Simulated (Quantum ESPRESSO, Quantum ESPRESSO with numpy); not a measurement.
# SrO: Seebeck coefficient, 300 K against p-type doping, fitted and tested on a withheld row

The database entry behind the starting cell differs from later determinations by our own check (about 0.5 % short), so it need not match the best structure at ambient conditions.

System: SrO, 1 Sr and 1 O in the cell, space group Fm-3m. Cell as run: a = 3.629, b = 3.629, c = 3.629 Å, angles 60.0, 60.0, 60.0°, 2 atoms. From the study “SrO: band edges, effective masses and transport”.

Method: DFT PBE, scalar-relativistic, plane waves, PseudoDojo norm-conserving pseudopotentials, table sr-pbe-0.4.1-standard (Quantum ESPRESSO 7.5). Settings shared by all rows: cutoff 84 Ry. The valence top is 3-fold degenerate, so holes have several branches whose masses depend on direction. Spin–orbit coupling, left out here, would split a branch off, which lowers the hole density of states and the p-type Seebeck coefficient. At 300 K and 1e18 cm⁻³ the holes give a Lorenz number of 2.44e-8 V²/K², against 1.86e-8 for one parabolic band: non-parabolic or further bands raise it, and so does an edge that the interpolation resolves poorly, so the value is rough. Semilocal functionals usually give gaps that are too small, and light masses that are too light along with them. Spin–orbit coupling is left out, which can shift and split bands of the heavier elements.

Mean of the diagonal.

Results; the value marked ? is withheld:

| p-type doping (cm⁻³) | Seebeck coefficient, 300 K (μV/K) |
| --- | --- |
| 1.000e17 | 929.7 |
| 1.000e18 | 731.3 |
| 3.000e18 | 636.8 |
| 1.000e19 | ? |
| 3.000e19 | 439.8 |
| 1.000e20 | 339.7 |
| 3.000e20 | 255.0 |
| 1.000e21 | 179.2 |

Choose a law, fit it, and give the withheld Seebeck coefficient, 300 K (p-type doping = 1.000e19 cm⁻³).

**Law.** For a non-degenerate semiconductor the Seebeck coefficient moves by (k/e) ln 10 = 198 μV/K for each decade of carriers, a straight line in log10 n. Only rows with |S| over 200 μV/K (a picked bound, near the onset of degeneracy) and past any maximum of |S| are used. In symbols, S = c0 + c1 log10 n, with Seebeck coefficient, 300 K in μV/K.

**Fit.** Least squares on 6 rows: the means are 18.9052 for log10 n and 555.383 for the value; the sums about the means are Sxx = 8.62863 and Sxy = -1681.61. So c1 = Sxy/Sxx = -194.888 and c0 = 555.383 − c1 × 18.9052 = 4239.77.

| p-type doping (cm⁻³) | log10 n | computed | fit | computed − fit |
| --- | --- | --- | --- | --- |
| 1.000e17 | 17 | 929.7 | 926.67 | 3.03 |
| 1.000e18 | 18 | 731.3 | 731.79 | -0.49 |
| 3.000e18 | 18.477 | 636.8 | 638.82 | -2.02 |
| 3.000e19 | 19.477 | 439.8 | 443.94 | -4.14 |
| 1.000e20 | 20 | 339.7 | 342.01 | -2.31 |
| 3.000e20 | 20.477 | 255.0 | 249.05 | 5.95 |

The slope is -195 μV/K a decade, 98 % of the non-degenerate 198.

**Prediction.** At p-type doping = 1.000e19 cm⁻³, log10 n = 19, so the law predicts 536.90 μV/K. The computed value is 533.4 μV/K, 3.50 below the prediction (0.7 % of it). The row lies between fitted rows, so this is an interpolation. The miss is about equal to the rms residual of the fit, 3.45.

Measured cost of this study's runs, whether or not they are used above (Quantum ESPRESSO's pw.x, PBE, SrO, 2 atoms, cutoff 84 Ry), all on 4 MPI ranks of Intel Xeon 6975P-C (Granite Rapids), shared host:

| run | k-mesh | dense mesh | wall time |
| --- | --- | --- | --- |
| SCF | 6×6×6 | – | 2.5 s |
| SCF | 8×8×8 | – | 4.8 s |
| states at fixed density | 22×22×22 | 22×22×22 | 22 s |
| bands at fixed density | – | – | 16 s |

Each time is that of one step. Some steps read the files of earlier runs, which need not all be listed here.

[Hosts, paths, dates, database ids (printed as entryN), source tags and the programs' standing remarks are cut or masked in the printed files.]
